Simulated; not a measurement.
# The substitutional impurity F_As in BAs (F-43m) at charge +2

One charge state (+2) of a substitutional impurity in BAs (F-43m), run in a cell of 64 host atoms with 1 As taken out and 1 F put in.

Calculated with an electronic-structure code; plane-wave PAW DFT, PBE; relaxation and single points of a defect supercell at fixed charge in a uniform background.

**1. The starting structure**

The cell holds 64 atoms: 32 B, 31 As and 1 F. Cell: a = 9.619 Å, b = 9.619 Å, c = 9.619 Å, α = 90.0°, β = 90.0°, γ = 90.0°. It derives from BAs (space group F-43m). Nearest the centre at fractional (0.375, 0.375, 0.375): F8 at 0.00 Å, B12 at 2.08 Å, B19 at 2.08 Å, B34 at 2.08 Å, B57 at 2.08 Å, As7 at 3.40 Å, As6 at 3.40 Å, As5 at 3.40 Å. The cell carries charge +2.

Structure file:

```xyz
64
Lattice="9.6186 0.0000 0.0000 0.0000 0.0000 -9.6186 0.0000 9.6186 0.0000" Properties=species:S:1:pos:R:3 pbc="T T T"
B     0.0000    0.0000    0.0000
B     0.0000    2.4047   -2.4047
B     2.4047    2.4047    0.0000
B     2.4047    0.0000   -2.4047
As    1.2023    3.6070   -1.2023
As    1.2023    1.2023   -3.6070
As    3.6070    1.2023   -1.2023
F     3.6070    3.6070   -3.6070
B     0.0000    4.8093    0.0000
B     0.0000    7.2140   -2.4047
B     2.4047    7.2140    0.0000
B     2.4047    4.8093   -2.4047
As    1.2023    8.4163   -1.2023
As    1.2023    6.0116   -3.6070
As    3.6070    6.0116   -1.2023
As    3.6070    8.4163   -3.6070
B     0.0000    0.0000   -4.8093
B     0.0000    2.4047   -7.2140
B     2.4047    2.4047   -4.8093
B     2.4047    0.0000   -7.2140
As    1.2023    3.6070   -6.0116
As    1.2023    1.2023   -8.4163
As    3.6070    1.2023   -6.0116
As    3.6070    3.6070   -8.4163
B     0.0000    4.8093   -4.8093
B     0.0000    7.2140   -7.2140
B     2.4047    7.2140   -4.8093
B     2.4047    4.8093   -7.2140
As    1.2023    8.4163   -6.0116
As    1.2023    6.0116   -8.4163
As    3.6070    6.0116   -6.0116
As    3.6070    8.4163   -8.4163
B     4.8093    0.0000    0.0000
B     4.8093    2.4047   -2.4047
B     7.2140    2.4047    0.0000
B     7.2140    0.0000   -2.4047
As    6.0116    3.6070   -1.2023
As    6.0116    1.2023   -3.6070
As    8.4163    1.2023   -1.2023
As    8.4163    3.6070   -3.6070
B     4.8093    4.8093    0.0000
B     4.8093    7.2140   -2.4047
B     7.2140    7.2140    0.0000
B     7.2140    4.8093   -2.4047
As    6.0116    8.4163   -1.2023
As    6.0116    6.0116   -3.6070
As    8.4163    6.0116   -1.2023
As    8.4163    8.4163   -3.6070
B     4.8093    0.0000   -4.8093
B     4.8093    2.4047   -7.2140
B     7.2140    2.4047   -4.8093
B     7.2140    0.0000   -7.2140
As    6.0116    3.6070   -6.0116
As    6.0116    1.2023   -8.4163
As    8.4163    1.2023   -6.0116
As    8.4163    3.6070   -8.4163
B     4.8093    4.8093   -4.8093
B     4.8093    7.2140   -7.2140
B     7.2140    7.2140   -4.8093
B     7.2140    4.8093   -7.2140
As    6.0116    8.4163   -6.0116
As    6.0116    6.0116   -8.4163
As    8.4163    6.0116   -6.0116
As    8.4163    8.4163   -8.4163
```

The host's dielectric constants go in as inputs: 9.86 for the electrons alone, 9.94 with the ions, from a response run on this crystal (DFPT, PBE) at that run's own cell.

The cell's shortest repeat is 9.6 Å.

**2. Relaxation, PBE**

Random displacements of about 0.03 Å break the site symmetry at the start, so that the relaxation can reach a distorted minimum if there is one. Forces are taken at the zone centre alone. The cell holds 2 electrons fewer than the neutral one, with a uniform background that keeps it neutral on the whole.

File qp2.relax_smeared/input.yaml:

```yaml
crystal:
  lattice:
    - [4.80930556, 0.0, 0.0]
    - [0.0, 0.0, -4.80930556]
    - [0.0, 4.80930556, 0.0]
  atoms:
    - { symbol: B, position: [0.0, 0.0, 0.0] }
    - { symbol: B, position: [0.0, 0.5, 0.5] }
    - { symbol: B, position: [0.5, 0.0, 0.5] }
    - { symbol: B, position: [0.5, 0.5, 0.0] }
    - { symbol: As, position: [0.25, 0.25, 0.75] }
    - { symbol: As, position: [0.25, 0.75, 0.25] }
    - { symbol: As, position: [0.75, 0.25, 0.25] }
    - { symbol: As, position: [0.75, 0.75, 0.75] }
  supercell: [2, 2, 2]
  defects: [{ substitution: { at: 7, symbol: F } }]
total_charge: 2
basis:
  ecutwfc: 420
  xc_grid: 2
hamiltonian:
  xc: pbe
  pseudopotentials: { kind: paw, paw: { folder: soft_1 } }
kpoints:
  mp_grid: { grid: [1, 1, 1] }
scf:
  occupations: { method: fermi_dirac, width: 0.01 }
  max_iter: 60
output:
  forces: true
  charged_corrections: { epsilon: 9.86, static_epsilon: 9.94 }
relax:
  f_tol: 0.008
  max_steps: 80
  random_displacement: { amplitude: 0.03, seed: 5 }
checkpoint:
  write: "../qp2.relax_smeared.run"
  compress: false
  write_wavefunctions: true
  write_every: 100000
```

Started as:

```bash
$ dft run input.yaml --threads 4 --pin off --max-ram 7536MiB --backend cpu --events-out ev --progress --plain --runs-dir out
```

Numbers of over 12 decimals in the logs are rounded to 6 here.

The log of the run:

```text
[... repeated set-up lines and file paths are left out, and long positions are rounded to six places ...]
Engine: dft, aarch64-unknown-linux-gnu
Pseudopotentials: kind: paw
Pseudopotential: B, paw, valence charge 3, recommended cutoff 420 eV (normal), soft_1/B.paw
Pseudopotential: As, paw, valence charge 15, recommended cutoff 420 eV (normal), soft_1/As.paw
Pseudopotential: F, paw, valence charge 7, recommended cutoff 420 eV (normal), soft_1/F.paw
Functional definition: PBE
  parameter kappa = 0.804
  parameter beta = 0.066725
  exchange = pbe_x(kappa = kappa, mu = beta*pi^2/3)
  correlation = pbe_c(beta = beta)
Crystal: 64 atoms, lattice volume = 889.892 Å³
Basis set: ecut = 420 eV, 17365 PW (Γ), exchange–correlation on 144×144×144 points (8 copies of the dense FFT grid, shifted against one another)
Bands: 347, of which v1, the nominal top of the filled ones, is band 283 counted from 1 (282 counted from 0)
Symmetry: 1 space group operations
k-points: 1
Non-local potential: B, projectors of the file, l = 0: 2, l = 1: 2, l = 2: 1
Non-local potential: As, projectors of the file, l = 0: 2, l = 1: 2, l = 2: 3, l = 3: 1
Non-local potential: F, projectors of the file, l = 0: 2, l = 1: 2, l = 2: 1
PAW form: soft (Blöchl's): semilocal exchange-correlation on the pseudo side does not see the compensation charge
PAW one-centre angular grid: B, 110 points (default); XC on 64 Gauss nodes
PAW one-centre angular grid: As, 590 points (default); XC on 64 Gauss nodes
PAW one-centre angular grid: F, 110 points (default); XC on 64 Gauss nodes
Initial density: superposition of atomic densities (chi_scale 0.1, normalization cell, long waves kept (reshape's long-wave potential 0.83 eV rms))
Initial wavefunctions: pseudopotential atomic-orbital guess
Functional: x = pbe(κ = 0.804, μ = 0.219515), c = pbe(β = 0.066725)
SCF iter   1: F=—  HF=-156417.259598 eV  |F-HF|=—  |Δ(HF+E_count)|=         —  Δρ=1.75e-1  dr2=6.18e2  ethr=3.10e-3  ⟨swp⟩=5.0  Hψ=1222  notcnv=0  defer=31
preconditioner: auto → Resta (q_TF=auto, 2.530 Å⁻¹)  ε∞=4.6  [insulator: Δε(μ)=0.081 eV  Ē_g=10.426 eV  σ=0.010 eV  W_gap=0.97  n_scr=250 (ndim 8)  ℏωp=19.9 eV  f_vac=0.000  D(μ)=7.07/eV (n_scr^D=26)  ε∞_Penn≈4.6]
SCF iter   2: F=—  HF=-156382.772826 eV  |F-HF|=—  |Δ(HF+E_count)|=    3.45e1  Δρ=1.24e-1  dr2=1.61e2  ethr=3.10e-3  ⟨swp⟩=18.0  Hψ=2824  notcnv=0  defer=53
SCF iter   3: F=—  HF=-156355.324256 eV  |F-HF|=—  |Δ(HF+E_count)|=    2.74e1  Δρ=5.60e-2  dr2=2.61e1  ethr=3.10e-3  ⟨swp⟩=10.0  Hψ=1104  notcnv=0  defer=57
SCF iter   4: F=—  HF=-156353.530790 eV  |F-HF|=—  |Δ(HF+E_count)|=    1.79e0  Δρ=6.57e-2  dr2=3.92e1  ethr=3.10e-3  ⟨swp⟩=14.0  Hψ=1164  notcnv=0  defer=57
SCF iter   5: F=—  HF=-156349.157341 eV  |F-HF|=—  |Δ(HF+E_count)|=    4.37e0  Δρ=1.86e-2  dr2=2.77e0  ethr=3.10e-3  ⟨swp⟩=4.0  Hψ=556  notcnv=0  defer=54
SCF iter   6: F=—  HF=-156349.077030 eV  |F-HF|=—  |Δ(HF+E_count)|=   8.03e-2  Δρ=1.45e-2  dr2=3.49e0  ethr=4.89e-4  ⟨swp⟩=6.0  Hψ=463  notcnv=0  defer=57
SCF iter   7: F=—  HF=-156348.853335 eV  |F-HF|=—  |Δ(HF+E_count)|=   2.24e-1  Δρ=5.75e-3  dr2=3.48e-1  ethr=4.89e-4  ⟨swp⟩=7.0  Hψ=452  notcnv=0  defer=54
SCF iter   8: F=—  HF=-156348.813562 eV  |F-HF|=—  |Δ(HF+E_count)|=   3.98e-2  Δρ=2.46e-3  dr2=7.34e-2  ethr=6.14e-5  ⟨swp⟩=5.0  Hψ=565  notcnv=0  defer=60
SCF iter   9: F=—  HF=-156348.801807 eV  |F-HF|=—  |Δ(HF+E_count)|=   1.18e-2  Δρ=1.00e-3  dr2=1.43e-2  ethr=1.30e-5  ⟨swp⟩=6.0  Hψ=465  notcnv=0  defer=61
SCF iter  10: F=—  HF=-156348.799445 eV  |F-HF|=—  |Δ(HF+E_count)|=   2.36e-3  Δρ=5.31e-4  dr2=3.95e-3  ethr=2.53e-6  ⟨swp⟩=6.0  Hψ=459  notcnv=0  defer=57
SCF iter  11: F=—  HF=-156348.798529 eV  |F-HF|=—  |Δ(HF+E_count)|=   9.15e-4  Δρ=1.01e-4  dr2=2.48e-4  ethr=6.98e-7  ⟨swp⟩=6.0  Hψ=591  notcnv=0  defer=55
SCF iter  12: F=—  HF=-156348.798166 eV  |F-HF|=—  |Δ(HF+E_count)|=   3.63e-4  Δρ=3.72e-5  dr2=3.31e-5  ethr=4.38e-8  ⟨swp⟩=4.0  Hψ=644  notcnv=0  defer=54
SCF iter  13: F=—  HF=-156348.798166 eV  |F-HF|=—  |Δ(HF+E_count)|=   1.11e-7  Δρ=1.48e-5  dr2=6.75e-6  ethr=5.85e-9  ⟨swp⟩=2.0  Hψ=422  notcnv=0  defer=54
SCF iter  14: F=-156348.798165 eV  HF=-156348.798166 eV  |F-HF|=9.75e-7  |Δ(HF+E_count)|=   2.56e-7  Δρ=5.95e-6  dr2=1.08e-6  ethr=2.83e-10  ⟨swp⟩=7.0  Hψ=1262  notcnv=0
SCF 1 converged in 14 iterations: F = -156348.798165 eV  dr2 = 1.08e-6
  greatest PAW one-centre occupation: 0.999 electrons in one spin orbital (limit 2), on the As atom at site 31 (counted from 0), in its partial waves of l = 2
relax step   1: F+E_penalty+E_count = -156348.79816512 eV  Δ(F+E_penalty+E_count) = +0.000e0 eV  max|allowed force component| = 9.946e-1 eV/Å  Δτ_max = 0.0000 Å  (14 SCF iters, dr2 threshold 1.60e-6 eV, accepted)
[... the SCF cycles and remarks between the steps are left out from here to the last step ...]
relax step   2: F+E_penalty+E_count = -156349.34726961 eV  Δ(F+E_penalty+E_count) = -5.491e-1 eV  max|allowed force component| = 4.327e-1 eV/Å  Δτ_max = 0.0789 Å  (7 SCF iters, dr2 threshold 6.18e-5 eV, accepted)
relax step   3: F+E_penalty+E_count = -156349.66540226 eV  Δ(F+E_penalty+E_count) = -3.181e-1 eV  max|allowed force component| = 6.046e-1 eV/Å  Δτ_max = 0.1552 Å  (8 SCF iters, dr2 threshold 1.17e-5 eV, accepted)
relax step   4: F+E_penalty+E_count = -156350.01427766 eV  Δ(F+E_penalty+E_count) = -3.489e-1 eV  max|allowed force component| = 1.170e0 eV/Å  Δτ_max = 0.1955 Å  (6 SCF iters, dr2 threshold 6.92e-5 eV, accepted)
relax step   5: F+E_penalty+E_count = -156350.60445143 eV  Δ(F+E_penalty+E_count) = -5.902e-1 eV  max|allowed force component| = 1.415e0 eV/Å  Δτ_max = 0.1932 Å  (6 SCF iters, dr2 threshold 1.00e-4 eV, accepted)
relax step   6: F+E_penalty+E_count = -156350.92411909 eV  Δ(F+E_penalty+E_count) = -3.197e-1 eV  max|allowed force component| = 8.871e-1 eV/Å  Δτ_max = 0.1979 Å  (6 SCF iters, dr2 threshold 1.00e-4 eV, accepted)
relax step   7: F+E_penalty+E_count = -156351.02773506 eV  Δ(F+E_penalty+E_count) = -1.036e-1 eV  max|allowed force component| = 1.679e-1 eV/Å  Δτ_max = 0.1594 Å  (6 SCF iters, dr2 threshold 1.00e-4 eV, accepted)
relax step   8: F+E_penalty+E_count = -156351.04743683 eV  Δ(F+E_penalty+E_count) = -1.970e-2 eV  max|allowed force component| = 1.812e-1 eV/Å  Δτ_max = 0.0906 Å  (7 SCF iters, dr2 threshold 1.76e-6 eV, accepted)
relax step   9: F+E_penalty+E_count = -156351.06019999 eV  Δ(F+E_penalty+E_count) = -1.276e-2 eV  max|allowed force component| = 3.714e-2 eV/Å  Δτ_max = 0.0397 Å  (6 SCF iters, dr2 threshold 2.05e-6 eV, accepted)
relax step  10: F+E_penalty+E_count = -156351.06098025 eV  Δ(F+E_penalty+E_count) = -7.803e-4 eV  max|allowed force component| = 1.688e-2 eV/Å  Δτ_max = 0.0118 Å  (6 SCF iters, accepted)
SCF iter   1: F=—  HF=-156351.061931 eV  |F-HF|=—  |Δ(HF+E_count)|=         —  Δρ=3.63e-4  dr2=1.24e-3  ethr=1.08e-6  ⟨swp⟩=4.0  Hψ=703  notcnv=0  defer=55
SCF iter   2: F=—  HF=-156351.061651 eV  |F-HF|=—  |Δ(HF+E_count)|=   2.80e-4  Δρ=1.65e-4  dr2=2.47e-4  ethr=2.20e-7  ⟨swp⟩=2.0  Hψ=524  notcnv=0  defer=55
SCF iter   3: F=—  HF=-156351.061574 eV  |F-HF|=—  |Δ(HF+E_count)|=   7.71e-5  Δρ=2.94e-5  dr2=6.12e-6  ethr=4.36e-8  ⟨swp⟩=2.0  Hψ=420  notcnv=0  defer=55
SCF iter   4: F=—  HF=-156351.061160 eV  |F-HF|=—  |Δ(HF+E_count)|=   4.14e-4  Δρ=7.70e-6  dr2=4.53e-7  ethr=1.08e-9  ⟨swp⟩=2.0  Hψ=569  notcnv=0  defer=55
SCF iter   5: F=—  HF=-156351.061160 eV  |F-HF|=—  |Δ(HF+E_count)|=   9.12e-8  Δρ=2.75e-6  dr2=7.38e-8  ethr=8.00e-11  ⟨swp⟩=2.0  Hψ=569  notcnv=0  defer=55
SCF iter   6: F=-156351.061160 eV  HF=-156351.061160 eV  |F-HF|=2.04e-10  |Δ(HF+E_count)|=   4.31e-8  Δρ=1.16e-6  dr2=9.67e-9  ethr=1.13e-11  ⟨swp⟩=5.0  Hψ=1202  notcnv=0
SCF 11 converged in 6 iterations: F = -156351.061160 eV  dr2 = 9.67e-9
relax step  11: F+E_penalty+E_count = -156351.06116036 eV  Δ(F+E_penalty+E_count) = -1.801e-4 eV  max|allowed force component| = 3.059e-3 eV/Å  Δτ_max = 0.0072 Å  (6 SCF iters, accepted)
NSCF: frozen V_eff on 1 k-points
the band table was solved once a step of the walk had ended and its energy, with any forces and stress, was formed, with the checks that follow a solve (1275 applications of the Hamiltonian). They found nothing against the state; [...]
SCF converged after 6 iterations
Free energy (F): -156351.061160 eV
Harris-Foulkes:  -156351.061160 eV  (|F-HF|=2.04e-10)
Internal energy: -156351.061160 eV  (E = F + TS)
E sigma→0 (E₀):  -156351.061160 eV
Fermi energy:    10.052291 eV
--- Per-component energies (eV) ---
  E_band       = -7046.389092
  E_kinetic    = 4754.870676
  E_local      = -62809.912617  (includes V_loc(G=0)·N_el)
  E_nonlocal   = -11819.244408
  E_hartree    = 35046.887349
  E_xc         = -3280.981570
  E_vxc        = -3586.285885  (∫ρ·V_xc dr)
  E_paw        = -65148.530855  (= ΣΔE_a)
  E_vpaw       = -3679.590902  (= ΣTr[D̂ρ^β])
  E_aug_tail   = 0.000552  (compensation charges beyond the density's cutoff)
  E_ewald      = -53094.150287
  E_smearing   = -0.000000  (= −TS)
  E_closure    = -0.000000  (closes the sum)
  E_deformation_potential = 32.694708  (in the stress; not in F)
  Σ components = -156351.061160   (vs F -156351.061160, Δ=0.00e0)
--- Forces (eV/Å), atoms counted from 1 ---
  atom   1  B     -0.00020614    -0.00255487     0.00083957
  atom   2  B      0.00044399    -0.00012161     0.00085799
  [... 2 atoms left out ...]
  atom   5  As     0.00020891     0.00138342    -0.00066800
  atom   6  As    -0.00068335     0.00068299    -0.00111092
  atom   7  As     0.00079443     0.00075120     0.00020854
  atom   8  F     -0.00120430     0.00001369     0.00068735
  [... 3 atoms left out ...]
  atom  12  B      0.00028747    -0.00052170    -0.00032170
  [... 6 atoms left out ...]
  atom  19  B      0.00004411    -0.00006177     0.00052487
  [... 1 atom left out ...]
  atom  21  As    -0.00122497    -0.00027508    -0.00017661
  [... 1 atom left out ...]
  atom  23  As     0.00018348    -0.00187653    -0.00218381
  [... 10 atoms left out ...]
  atom  34  B     -0.00019299    -0.00068386    -0.00036599
  [... 22 atoms left out ...]
  atom  57  B      0.00089770    -0.00000449    -0.00057993
  [... 7 atoms left out ...]
  max |Σ_I F_I| component: 1.38e-4 eV/Å
--- Charged-cell corrections in eV (Makov–Payne, q = +2.000 e, ε = 9.940) ---
  F (periodic)     = -156351.061160  (uncorrected; the corrections below are reported, never added to it)
  E_corr1          = +0.854649  (monopole, q²α_M/2εL)
  F Makov-Payne    = -156350.206511  (F + E_corr1; no measured alignment; for a localised charge, not one spread in a band: unchecked)
  no potential alignment in this run, which stands beside a crystal: run the host's input off dft write-host-input, and read the two finished runs by dft place-levels (neither reads a slab, a wire or a sheet, whose cell leaves a vacuum)
--- Band table (eV) ---
  k-point 0: bands = ["-25.7590", "-25.7559", "-25.7559", "-25.7479", [... 339 left out ...] "16.1176", "16.1574", "16.1575", "16.1975"]
--- Relaxed structure (11 steps of the walk, 11 accepted, 0 SCFs on fresh bases) ---
  F+E_penalty+E_count = -156351.06116036 eV   max|allowed force component| = 3.059e-3 eV/Å
  atoms:
    - { symbol: B, position: [0.000235, 0.000437, 0.000154] }
    - { symbol: B, position: [-0.002133, 0.250070, 0.249770] }
    [... 2 atoms left out ...]
    - { symbol: As, position: [0.124266, 0.124468, 0.369993] }
    - { symbol: As, position: [0.124259, 0.370295, 0.124170] }
    - { symbol: As, position: [0.370095, 0.124455, 0.124167] }
    - { symbol: F, position: [0.418310, 0.418477, 0.418157] }
    [... 3 atoms left out ...]
    - { symbol: B, position: [0.228197, 0.228401, 0.518844] }
    [... 6 atoms left out ...]
    - { symbol: B, position: [0.228194, 0.519129, 0.228122] }
    [... 1 atom left out ...]
    - { symbol: As, position: [0.124123, 0.623678, 0.374998] }
    [... 1 atom left out ...]
    - { symbol: As, position: [0.375081, 0.623657, 0.124054] }
    [... 10 atoms left out ...]
    - { symbol: B, position: [0.518920, 0.228401, 0.228125] }
    [... 22 atoms left out ...]
    - { symbol: B, position: [0.502714, 0.502907, 0.502619] }
    [... 7 atoms left out ...]
```

Wall time 72 s (4 threads of Arm Neoverse V2, shared host); peak memory 1.3 GiB; 4.5 min of CPU time.

Relaxation path:

| step | energy less that of the first step (eV) | largest force component (eV/Å) |
| --- | --- | --- |
| 1 | 0.0000 | 0.9946 |
| 2 | -0.5491 | 0.4327 |
| 3 | -0.8672 | 0.6046 |
| 4 | -1.2161 | 1.1697 |
| 5 | -1.8063 | 1.4154 |
| 6 | -2.1260 | 0.8871 |
| 7 | -2.2296 | 0.1679 |
| 8 | -2.2493 | 0.1812 |
| 9 | -2.2620 | 0.0371 |
| 10 | -2.2628 | 0.0169 |
| 11 | -2.2630 | 0.0031 |

The atoms that moved most (Å, from the sites as typed, ahead of the random displacement, the mean shift of all atoms taken out):

| atom | dx | dy | dz | length |
| --- | --- | --- | --- | --- |
| F8 | 0.415 | 0.415 | -0.415 | 0.719 |
| B12 | -0.211 | 0.181 | 0.211 | 0.349 |
| B19 | -0.211 | -0.211 | -0.181 | 0.349 |
| B34 | 0.181 | -0.211 | 0.211 | 0.349 |
| As5 | -0.008 | -0.048 | 0.008 | 0.050 |
| As6 | -0.008 | -0.008 | 0.048 | 0.050 |
| As7 | -0.048 | -0.008 | 0.008 | 0.050 |
| B57 | 0.025 | 0.025 | -0.025 | 0.043 |

The largest force component ends at 0.0031 eV/Å, within the tolerance of 0.008 eV/Å. The energy fell by 2.26 eV, counted from the randomly displaced start.

Neighbours of F8 at the end:

| atom | distance (Å) |
| --- | --- |
| B57 | 1.407 |
| B34 | 2.760 |
| B19 | 2.761 |
| B12 | 2.761 |
| As53 | 2.872 |
| As46 | 2.873 |
| As31 | 2.873 |
| As38 | 3.474 |
| As23 | 3.474 |
| As37 | 3.474 |
| As15 | 3.475 |
| As21 | 3.475 |
| As14 | 3.475 |

Among the atoms that came to bonding distance: B57–F8 1.41 Å (from 2.08).

(Part 1 of 2 ends here.)

[Logs are printed without paths, hosts, clocks, repeated set-up lines and the standing remarks that a program may print on its own settings, such as how far it seeks lower states.]

[Hosts, paths, dates, database ids (printed as entryN), source tags and the programs' standing remarks are cut or masked in the printed files.]

[A defect's name tells the site on which it was built; relaxed atoms can leave that site.]

[For some hosts the program warned that the k-mesh of the response run may be too coarse for force constants and the static dielectric constant; such warnings are not shown here.]
